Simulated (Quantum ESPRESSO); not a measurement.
# SrAs2Pd2 (I4/mmm): zone-centre phonons

Aim: the zone-centre modes of SrAs2Pd2 (I4/mmm).

Method: DFT LDA, scalar-relativistic, plane waves, GBRV ultrasoft pseudopotentials, in Quantum ESPRESSO 7.5.

Report form: the programs' logs are mostly left out.

### Step 1. The structure

Symmetry: I4/mmm, No. 139, tetragonal system. Conventional cell: a = 4.398 Å, b = 4.398 Å, c = 10.309 Å, α = 90.00°, β = 90.00°, γ = 90.00°. Sr has 10 As at 3.36 to 3.88 Å and 8 Pd at 3.39 Å nearest. Nearest to As lie 1 As at 2.55 Å and 4 Pd at 2.56 Å and 5 Sr at 3.36 to 3.88 Å. Nearest to Pd lie 4 As at 2.56 Å and 4 Pd at 3.11 Å and 4 Sr at 3.39 Å. Farther neighbours are not listed.

### Step 2. A first look

Before anything dear is run, a loose run with smearing shows whether this is a metal and how far the cell is from rest.

Contents of probe.in:

```
&control
   calculation = 'scf'
   prefix = 'x'
   outdir = './tmp'
   pseudo_dir = './pseudo'
   tprnfor = .true.
   tstress = .true.
   verbosity = 'high'
/
&system
   ibrav = 0
   nat = 5
   ntyp = 3
   ecutwfc = 40.0
   ecutrho = 240.0
   occupations = 'smearing'
   smearing = 'gaussian'
   degauss = 0.01
/
&electrons
   conv_thr = 1.0d-07
   mixing_beta = 0.7
   electron_maxstep = 100
/
ATOMIC_SPECIES
 Sr     87.6200  Sr.upf
 As     74.9216  As.upf
 Pd    106.4200  Pd.upf
CELL_PARAMETERS angstrom
    -2.199027683    2.199027683    5.154553685
     2.199027683   -2.199027683    5.154553685
     2.199027683    2.199027683   -5.154553685
ATOMIC_POSITIONS crystal
 Sr     0.000000000   0.000000000   0.000000000
 As     0.623792780   0.623792780   0.000000000
 As     0.376207220   0.376207220   0.000000000
 Pd     0.750000000   0.250000000   0.500000000
 Pd     0.250000000   0.750000000   0.500000000
K_POINTS automatic
 6 6 6 0 0 0
```

Launch:

```sh
OMP_NUM_THREADS=1 mpirun -n 4 pw.x -nk 4 -in probe.in > probe.out
```

It took 29 s on 4 MPI ranks of Arm Neoverse V1, shared host.

Read from the output:

| Item | Value |
| --- | --- |
| volume per atom | 19.94 Å³ |
| pressure | -5.057 GPa |
| gap on the k-mesh | 0 eV |

No gap opens on this mesh, so smearing is kept; the start stands at -5.1 GPa.

### Step 3. Relaxation

The relaxation runs at a cutoff a fifth above that of the response, since stress converges more slowly with the basis than frequencies do. Forces and stress are brought to rest with tight thresholds.

relax.in, as its differences from probe.in of step 2:

```diff
@@ -1,3 +1,3 @@
 &control
-   calculation = 'scf'
+   calculation = 'vc-relax'
    prefix = 'x'
@@ -7,3 +7,5 @@
    tstress = .true.
-   verbosity = 'high'
+   forc_conv_thr = 2.0d-05
+   etot_conv_thr = 1.0d-07
+   nstep = 40
 /
@@ -13,12 +15,17 @@
    ntyp = 3
-   ecutwfc = 40.0
-   ecutrho = 240.0
+   ecutwfc = 48
+   ecutrho = 288.0
    occupations = 'smearing'
-   smearing = 'gaussian'
-   degauss = 0.01
+   smearing = 'mv'
+   degauss = 0.02
 /
 &electrons
-   conv_thr = 1.0d-07
+   conv_thr = 1.0d-11
    mixing_beta = 0.7
    electron_maxstep = 100
+/
+&ions
+/
+&cell
+   press_conv_thr = 0.2
 /
```

Launch:

```sh
OMP_NUM_THREADS=1 mpirun -n 4 pw.x -nk 4 -in relax.in > relax.out
```

Elapsed: 9.3 min, on 4 MPI ranks.

Relaxation path:

```tsv
step	energy less that of the first step (eV)	largest force (eV/Å)	pressure (GPa)	volume (Å³)
1	0.0000	0.2338	-5.17	99.70
2	-0.0651	0.0226	-2.65	97.10
3	-0.0848	0.1707	0.22	94.52
4	-0.0859	0.1189	-0.02	94.67
5	-0.0865	0.0752	-0.08	94.65
6	-0.0872	0.0162	-0.07	94.55
7	-0.0873	0.0148	-0.02	94.46
8	-0.0874	0.0208	0.01	94.41
9	-0.0875	0.0173	0.03	94.39
10	-0.0876	0.0048	0.02	94.40
11	-0.0876	0.0010	0.01	94.42
12	-0.0876	0.0001	0.00	94.43
13	-0.0842	0.0006	-0.02	94.43
```

```tsv
conventional cell, symmetrised	before	after	change
a (Å)	4.398	4.306	-2.1 %
b (Å)	4.398	4.306	-2.1 %
c (Å)	10.309	10.188	-1.2 %
volume (Å³/atom)	19.94	18.89	-5.3 %
```

The atoms that moved most (Å, as changes of fractional coordinates times the final cell):

```tsv
atom	dx	dy	dz	length
As2	0.000	0.000	-0.010	0.010
As3	0.000	0.000	0.010	0.010
```

Final coordinates:

```cif
data_structure
_symmetry_space_group_name_H-M 'P 1'
_symmetry_Int_Tables_number 1
_cell_length_a 5.9344
_cell_length_b 5.9344
_cell_length_c 5.9344
_cell_angle_alpha 137.461
_cell_angle_beta 137.461
_cell_angle_gamma 61.730
_cell_volume 94.43
loop_
_atom_site_label
_atom_site_type_symbol
_atom_site_fract_x
_atom_site_fract_y
_atom_site_fract_z
_atom_site_occupancy
Sr1 Sr 0.00000 0.00000 0.00000 1
As2 As 0.62278 0.62278 0.00000 1
As3 As 0.37722 0.37722 0.00000 1
Pd4 Pd 0.75000 0.25000 0.50000 1
Pd5 Pd 0.25000 0.75000 0.50000 1
```

The last row of the table of steps is pw.x's closing run on a basis chosen anew for the final cell, so its energy can jump.

Numbers from this step:

| Item | Value |
| --- | --- |
| volume per atom | 18.89 Å³ |
| pressure | -0.02267 GPa |

The volume changes by -5.3 % from the cell with which this run began.

### Step 4. Self-consistent run for the response

Perturbation theory inherits every error of the wavefunctions, so the threshold is set near the limit of the arithmetic. Smearing stays on, as the first look found no gap above 0.3 eV.

Contents of scf.in:

```
&control
   calculation = 'scf'
   prefix = 'x'
   outdir = './tmp'
   pseudo_dir = './pseudo'
   tprnfor = .true.
   tstress = .true.
/
&system
   ibrav = 0
   nat = 5
   ntyp = 3
   ecutwfc = 40.0
   ecutrho = 240.0
   occupations = 'smearing'
   smearing = 'mv'
   degauss = 0.02
/
&electrons
   conv_thr = 1.0d-12
   mixing_beta = 0.7
   electron_maxstep = 100
/
ATOMIC_SPECIES
 Sr     87.6200  Sr.upf
 As     74.9216  As.upf
 Pd    106.4200  Pd.upf
CELL_PARAMETERS angstrom
    -2.152752622    2.152752622    5.094012549
     2.152752622   -2.152752622    5.094012549
     2.152752622    2.152752622   -5.094012549
ATOMIC_POSITIONS crystal
 Sr     0.000000000   0.000000000   0.000000000
 As     0.622781074   0.622781074   0.000000000
 As     0.377218926   0.377218926   0.000000000
 Pd     0.750000000   0.250000000   0.500000000
 Pd     0.250000000   0.750000000   0.500000000
K_POINTS automatic
 6 6 6 0 0 0
```

Launch:

```sh
OMP_NUM_THREADS=1 mpirun -n 4 pw.x -nk 4 -in scf.in > scf.out
```

Wall time 42 s (4 MPI ranks).

This step gave:

| Quantity | Value |
| --- | --- |
| pressure | 0.07 GPa |

The cell stands at 0.07 GPa, close enough for phonons.

### Step 5. Zone-centre response

At q = 0 one unit cell holds all displacements; symmetry groups them into irreducible representations that are solved one by one. With smeared occupations no response to a homogeneous field can be asked.

Contents of ph.in:

```
phonons
&inputph
   prefix = 'x'
   outdir = './tmp'
   fildyn = 'g.dyn'
   tr2_ph = 1.0d-18
   alpha_mix(1) = 0.4
   nmix_ph = 8
/
0.000000000000 0.000000000000 0.000000000000
```

Launch:

```sh
OMP_NUM_THREADS=1 mpirun -n 4 ph.x -nk 4 -in ph.in > ph.out
```

The job ended after 25 min (4 MPI ranks; 1.7 h of CPU time).

This step gave:

| Property | Result |
| --- | --- |
| largest acoustic frequency at the zone centre before the sum rule | -7.72 cm⁻¹ |
| highest optical zone-centre mode (no LO-TO term) | 228.9 cm⁻¹ |
| lowest optical zone-centre mode | 33.16 cm⁻¹ |

The acoustic modes at Γ come out as far as 7.7 cm⁻¹ from zero, where they should vanish, a small numerical error.

### Step 6. Zone-centre analysis

A rigid shift of the crystal must cost nothing, but grids and finite bases break this; the acoustic sum rule is imposed before the matrix is diagonalised again.

Contents of dynmat.in:

```
&input
   fildyn = 'g.dyn'
   asr = 'crystal'
   fileig = 'dynmat.eig'
/
```

Launch:

```sh
dynmat.x -in dynmat.in > dynmat.out
```

Run time: 0.47 s. Hardware: 1 thread.

Unit eigenvectors of the mass-weighted matrix after the sum rule; no LO-TO term. The modes at Γ (shares of kinetic energy by element, %):

```tsv
mode	frequency (cm⁻¹)	symmetry	Sr %	As %	Pd %
1	0.0	acoustic	19	33	47
2	0.0	acoustic	19	33	47
3	0.0	acoustic	19	33	47
4	33.2	Eg	0	30	70
5	33.2	Eg	0	30	70
6	90.5	B1g	0	0	100
7	118.2	Eu	75	1	25
8	118.2	Eu	75	1	25
9	129.8	A2u	77	19	4
10	162.0	A2u	3	48	49
11	186.9	Eu	6	66	28
12	186.9	Eu	6	66	28
13	198.1	Eg	0	70	30
14	198.1	Eg	0	70	30
15	228.9	A1g	0	100	0
```

Displacements in mode 5 (33.2 cm⁻¹), the largest set to 1:
```
Sr1  0.00  0.00  0.00
As2 -0.27 -0.78  0.00
As3  0.27  0.78  0.00
Pd4 -0.35  1.00  0.00
Pd5  0.35 -1.00  0.00
```

Displacements in mode 14 (198.1 cm⁻¹), the largest set to 1:
```
Sr1  0.00  0.00  0.00
As2  0.00  1.00  0.00
As3  0.00 -1.00  0.00
Pd4  0.00  0.55  0.00
Pd5  0.00 -0.55  0.00
```

The rule moves no optical mode by more than 0.1 cm⁻¹.

### Step 7. Sum rules set otherwise: a sum rule for molecules or wires on a crystal

This rule also removes rotations, which suits molecules and not a crystal; it is tried to see the harm.

Contents of dynmat.in:

```
&input
   fildyn = 'g.dyn'
   asr = 'zero-dim'
   fileig = 'dynmat.eig'
/
```

Launch:

```sh
dynmat.x -in dynmat.in > dynmat.out
```

Elapsed: 0.46 s, on 1 thread.

The run ended normally, but on settings that are not sound.

The fault: a sum rule for molecules or wires on a crystal; 3 optical modes are projected out to zero frequency, as if they were rotations.

For a crystal the rule has to be 'simple' or 'crystal'.

Zone-centre frequencies as printed; negative means imaginary. Modes:

```tsv
mode	frequency (cm⁻¹)
1	0
2	0
3	0
4	0
5	0
6	0
7	45.59
8	95.93
9	104
10	129.4
11	139.1
12	167
13	193.6
14	196.5
15	228.9
```

### Step 8. Outcome

| Item | Value |
| --- | --- |
| space group after relaxation | I4/mmm |
| volume per atom | 18.9 Å³ |
| highest optical zone-centre mode (no LO-TO term) | 228.9 cm⁻¹ |
| lowest optical zone-centre mode | 33.2 cm⁻¹ |
| imaginary optical modes at the zone centre (no q mesh in this session) | none |

At the LDA level the optical modes of SrAs2Pd2 (I4/mmm) at the zone centre run from 33 to 229 cm⁻¹. Of the 12 optical modes, 6 are Raman active alone and 6 are infrared active alone; inversion symmetry keeps the two sets apart. These are harmonic frequencies at zero temperature: anharmonic shifts and linewidths and thermal expansion are left out. In a metal the frequencies hang on the k mesh and the smearing, most of all near Kohn anomalies. The structure comes from a database and need not be the phase that is stable at ambient conditions.

[Host names and launcher messages were left out of these logs when they were recorded.]

[Logs are printed without paths, hosts, clocks, repeated set-up lines and the standing remarks that a program may print on its own settings, such as how far it seeks lower states.]

[Hosts, paths, dates, database ids (printed as entryN), source tags and the programs' standing remarks are cut or masked in the printed files.]
